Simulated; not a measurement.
# GaAs: what the settings do to the optical spectrum, part 2 of 2

Aim: to see which settings the spectrum of GaAs depends on, and what each costs.

DFT, PBE, plane-wave PAW, default files, scalar-relativistic, independent-particle optical response without local fields.

So far. Step 5 (Scissors of 1.2 eV): ε∞ goes from 14.2 to 10.6, the least direct gap goes from 0.515 to 1.71 eV, the onset goes from 0.699 to 1.72 eV and the main peak goes from 4.24 to 5.44 eV, at about the same cost.

## (6) Scissors of 1.6 eV (continued)

The Im ε has structure finer than the step of the table below, so its rows give means over 0.5 eV, whole bins alone (the curve runs from 0 to 14 eV). Peaks (eV: height): base run 2.25: 17.1, 4.25: 38.5; scissors of 1.6 eV 3.85: 17.1, 5.85: 38.5.

The runs together. The Im ε by photon energy; means over each step:

| photon energy (eV) | base run | scissors of 1.6 eV |
| --- | --- | --- |
| 0.5 | 0.451 | 0 |
| 1.0 | 1.59 | 0 |
| 1.5 | 2.37 | 0 |
| 2.0 | 8.12 | 0.231 |
| 2.5 | 14.8 | 1.44 |
| 3.0 | 11.3 | 2.17 |
| 3.5 | 11.8 | 5.48 |
| 4.0 | 25.0 | 15.4 |
| 4.5 | 22.1 | 11.8 |
| 5.0 | 11.7 | 10.8 |
| 5.5 | 10.1 | 20.9 |
| 6.0 | 8.31 | 26.4 |
| 6.5 | 5.44 | 12.6 |
| 7.0 | 3.88 | 9.68 |
| 7.5 | 2.91 | 9.40 |
| 8.0 | 2.35 | 5.82 |
| 8.5 | 2.32 | 4.15 |
| 9.0 | 1.92 | 3.06 |
| 9.5 | 1.47 | 2.44 |
| 10.0 | 1.21 | 2.28 |
| 10.5 | 1.04 | 2.06 |
| 11.0 | 0.872 | 1.54 |
| 11.5 | 0.678 | 1.26 |
| 12.0 | 0.554 | 1.07 |
| 12.5 | 0.480 | 0.911 |
| 13.0 | 0.445 | 0.716 |
| 13.5 | 0.409 | 0.567 |

ε∞ goes from 14.2 to 9.84, the least direct gap goes from 0.515 to 2.11 eV, the onset goes from 0.699 to 2.11 eV and the main peak goes from 4.24 to 5.84 eV, at about the same cost.

## (7) Scissors of 2 eV

File input.yaml:

```yaml
crystal:
  lattice:
    - [0.0, 2.82685, 2.82685]
    - [2.82685, 0.0, 2.82685]
    - [2.82685, 2.82685, 0.0]
  atoms:
    - { symbol: As, position: [0.75, 0.75, 0.75] }
    - { symbol: Ga, position: [0.0, 0.0, 0.0] }
kpoints:
  mp_grid: { grid: [7, 7, 7] }
scf:
  occupations: { method: fixed }
hamiltonian:
  xc: pbe
  pseudopotentials: { kind: paw }
output:
  optics:
    e_range: [0, 14]
    de: 0.05
    sigma: 0.1
    scissors: 2.0
    nscf_kmesh: { grid: [8, 8, 8] }
    bands: { spectra_wanted_up_to: 14 }
```

The run is started by

```sh
dft run input.yaml --threads 4 --pin off --max-ram 8192MiB --backend cpu --events-out ev --progress --plain --runs-dir out
```

Numbers of over 12 decimals in the logs are rounded to 6 here.

The program printed:

```text
[...]
Crystal: 2 atoms, lattice volume = 45.179 Å³
Basis set: ecut = 420 eV, 893 PW (Γ)
Bands: 18, of which v1, the nominal top of the filled ones, is band 14 counted from 1 (13 counted from 0)
[...]
k-points: 20 of 343 (time reversal used)
[...]
SCF 1 converged in 8 iterations: F = -8639.828238 eV  dr2 = 8.41e-12
[...]
SCF converged after 8 iterations
Free energy (F): -8639.828238 eV
[...]
Fermi energy:    8.186365 eV
[...]
(head of the table of spectra)
# eps_inf(xx yy zz) = 9.209217 9.209217 9.209217
# eps_inf_bands = all
# eps_inf_summed_bands(xx yy zz) = 9.135156 9.135156 9.135156
# eps_inf_completed(xx yy zz) = 9.209217 9.209217 9.209217
# k_sum = mesh_cells
# eps2_relative_error = 0.0049
# eps_inf_relative_error = 0.0039
# f_sum_n_eff(xx yy zz) = 9.212262 9.212262 9.212262 of n_electrons = 28.000000
# f_sum_n_eff_momentum_only(xx yy zz) = 8.462058 8.462058 8.462058
# n_bands = 27
# n_bands_set_by = photon_energy
# valid_up_to_ev = 20.329854
# evaluated_top_ev = 63.450000
# all_electron_strengths = true
# band_completion = completed
# lanczos_steps = 6
# wanted_up_to_ev = 14.000000
# change_inside_cells = 0.0001 (estimated)
```

Elapsed: 6 s, on 4 threads of Arm Neoverse V1, shared host; peak memory 0.6 GiB.

Numbers from this step:

* electronic dielectric constant ε∞, mean over x, y and z (by symmetry where fewer were run): 9.209
* absorption onset, first axis (α over 10⁴ cm⁻¹, or the direct gap if that lies higher): 2.515 eV
* main peak of Im epsilon, first axis: 6.241 eV
* photocurrent from vertical transitions in a film 500 nm thick on a perfect mirror (two passes), AM1.5G, no front reflection, all carriers collected: 5.850 mA/cm²
* least direct gap on the mesh: 2.515 eV
* bands summed: 27
* spectra valid up to: 20.33 eV
* electrons in the f-sum: 9.212

The Im ε has structure finer than the step of the table below, so its rows give means over 0.5 eV, whole bins alone (the curve runs from 0 to 14 eV). Peaks (eV: height): base run 2.25: 17.1, 4.25: 38.5; scissors of 2 eV 4.25: 17.1, 6.25: 38.5.

The runs together. Im ε against photon energy; means over each step:

| photon energy (eV) | base run | scissors of 2 eV |
| --- | --- | --- |
| 0.5 | 0.451 | 0 |
| 1.0 | 1.59 | 0 |
| 1.5 | 2.37 | 0 |
| 2.0 | 8.12 | 0 |
| 2.5 | 14.8 | 0.450 |
| 3.0 | 11.3 | 1.60 |
| 3.5 | 11.8 | 2.37 |
| 4.0 | 25.0 | 8.12 |
| 4.5 | 22.1 | 14.8 |
| 5.0 | 11.7 | 11.3 |
| 5.5 | 10.1 | 11.8 |
| 6.0 | 8.31 | 25.0 |
| 6.5 | 5.44 | 22.1 |
| 7.0 | 3.88 | 11.7 |
| 7.5 | 2.91 | 10.1 |
| 8.0 | 2.35 | 8.31 |
| 8.5 | 2.32 | 5.44 |
| 9.0 | 1.92 | 3.88 |
| 9.5 | 1.47 | 2.91 |
| 10.0 | 1.21 | 2.35 |
| 10.5 | 1.04 | 2.32 |
| 11.0 | 0.872 | 1.92 |
| 11.5 | 0.678 | 1.47 |
| 12.0 | 0.554 | 1.21 |
| 12.5 | 0.480 | 1.04 |
| 13.0 | 0.445 | 0.872 |
| 13.5 | 0.409 | 0.678 |

ε∞ goes from 14.2 to 9.21, the least direct gap goes from 0.515 to 2.51 eV, the onset goes from 0.699 to 2.51 eV and the main peak goes from 4.24 to 6.24 eV, at about the same cost.

## (8) Runs side by side

Times are for 4 threads of Arm Neoverse V1, shared host. The runs compared:

| no. | run | least direct gap on the mesh (eV) | absorption onset, first axis (α over 10⁴ cm⁻¹, or the direct gap if that lies higher) (eV) | electronic dielectric constant ε∞, mean over x, y and z (by symmetry where fewer were run) | main peak of Im epsilon, first axis (eV) | time | memory (GiB) |
| --- | --- | --- | --- | --- | --- | --- | --- |
| 1 | spectrum | 0.5148 | 0.6994 | 14.19 | 4.241 | 6.5 s | 0.61 |
| 2 | scissors of 0.4 eV | 0.9148 | 0.9884 | 12.64 | 4.641 | 6.4 s | 0.61 |
| 3 | scissors of 0.8 eV | 1.315 | 1.348 | 11.50 | 5.041 | 6.5 s | 0.61 |
| 4 | scissors of 1.2 eV | 1.715 | 1.723 | 10.58 | 5.441 | 6.3 s | 0.60 |
| 5 | scissors of 1.6 eV | 2.115 | 2.115 | 9.837 | 5.841 | 6.2 s | 0.60 |
| 6 | scissors of 2 eV | 2.515 | 2.515 | 9.209 | 6.241 | 6 s | 0.60 |

## (9) Outcome

```yaml
electronic_dielectric_constant_eps_infinity_mean_over_x_y_and_z_by_symmetry_where_fewer_were_run_independent_particles: 14.2
absorption_onset_first_axis_alpha_over_1e4_cm_minus1_or_the_direct_gap_if_that_lies_higher: 0.699 eV
main_peak_of_im_epsilon_first_axis: 4.24 eV
photocurrent_from_vertical_transitions_in_a_film_500_nm_thick_on_a_perfect_mirror_two_passes_am1p5g_no_front_reflection_all_carriers_collected: 58.7 mA/cm²
```

In words: ε∞ moves most in “scissors of 2 eV” (-35 %), “scissors of 1.6 eV” (-31 %) and “scissors of 1.2 eV” (-25 %). The absorption coefficient passes 10⁴ cm⁻¹ at 0.70 eV, in the infrared, so it absorbs across the visible. Across the runs of step 8 the least direct gap on the mesh runs from 0.515 eV (spectrum) to 2.51 eV (scissors of 2 eV). Excitons and phonon-assisted transitions are missing, and so are local fields; PBE gaps are as a rule too small, which pulls the onset down and ε∞ up. In the base run ε includes the program's bounded estimate of what the bands above those summed add.

[Logs are printed without paths, hosts, clocks, repeated set-up lines and the standing remarks that a program may print on its own settings, such as how far it seeks lower states.]

[Hosts, paths, dates, database ids (printed as entryN), source tags and the programs' standing remarks are cut or masked in the printed files.]
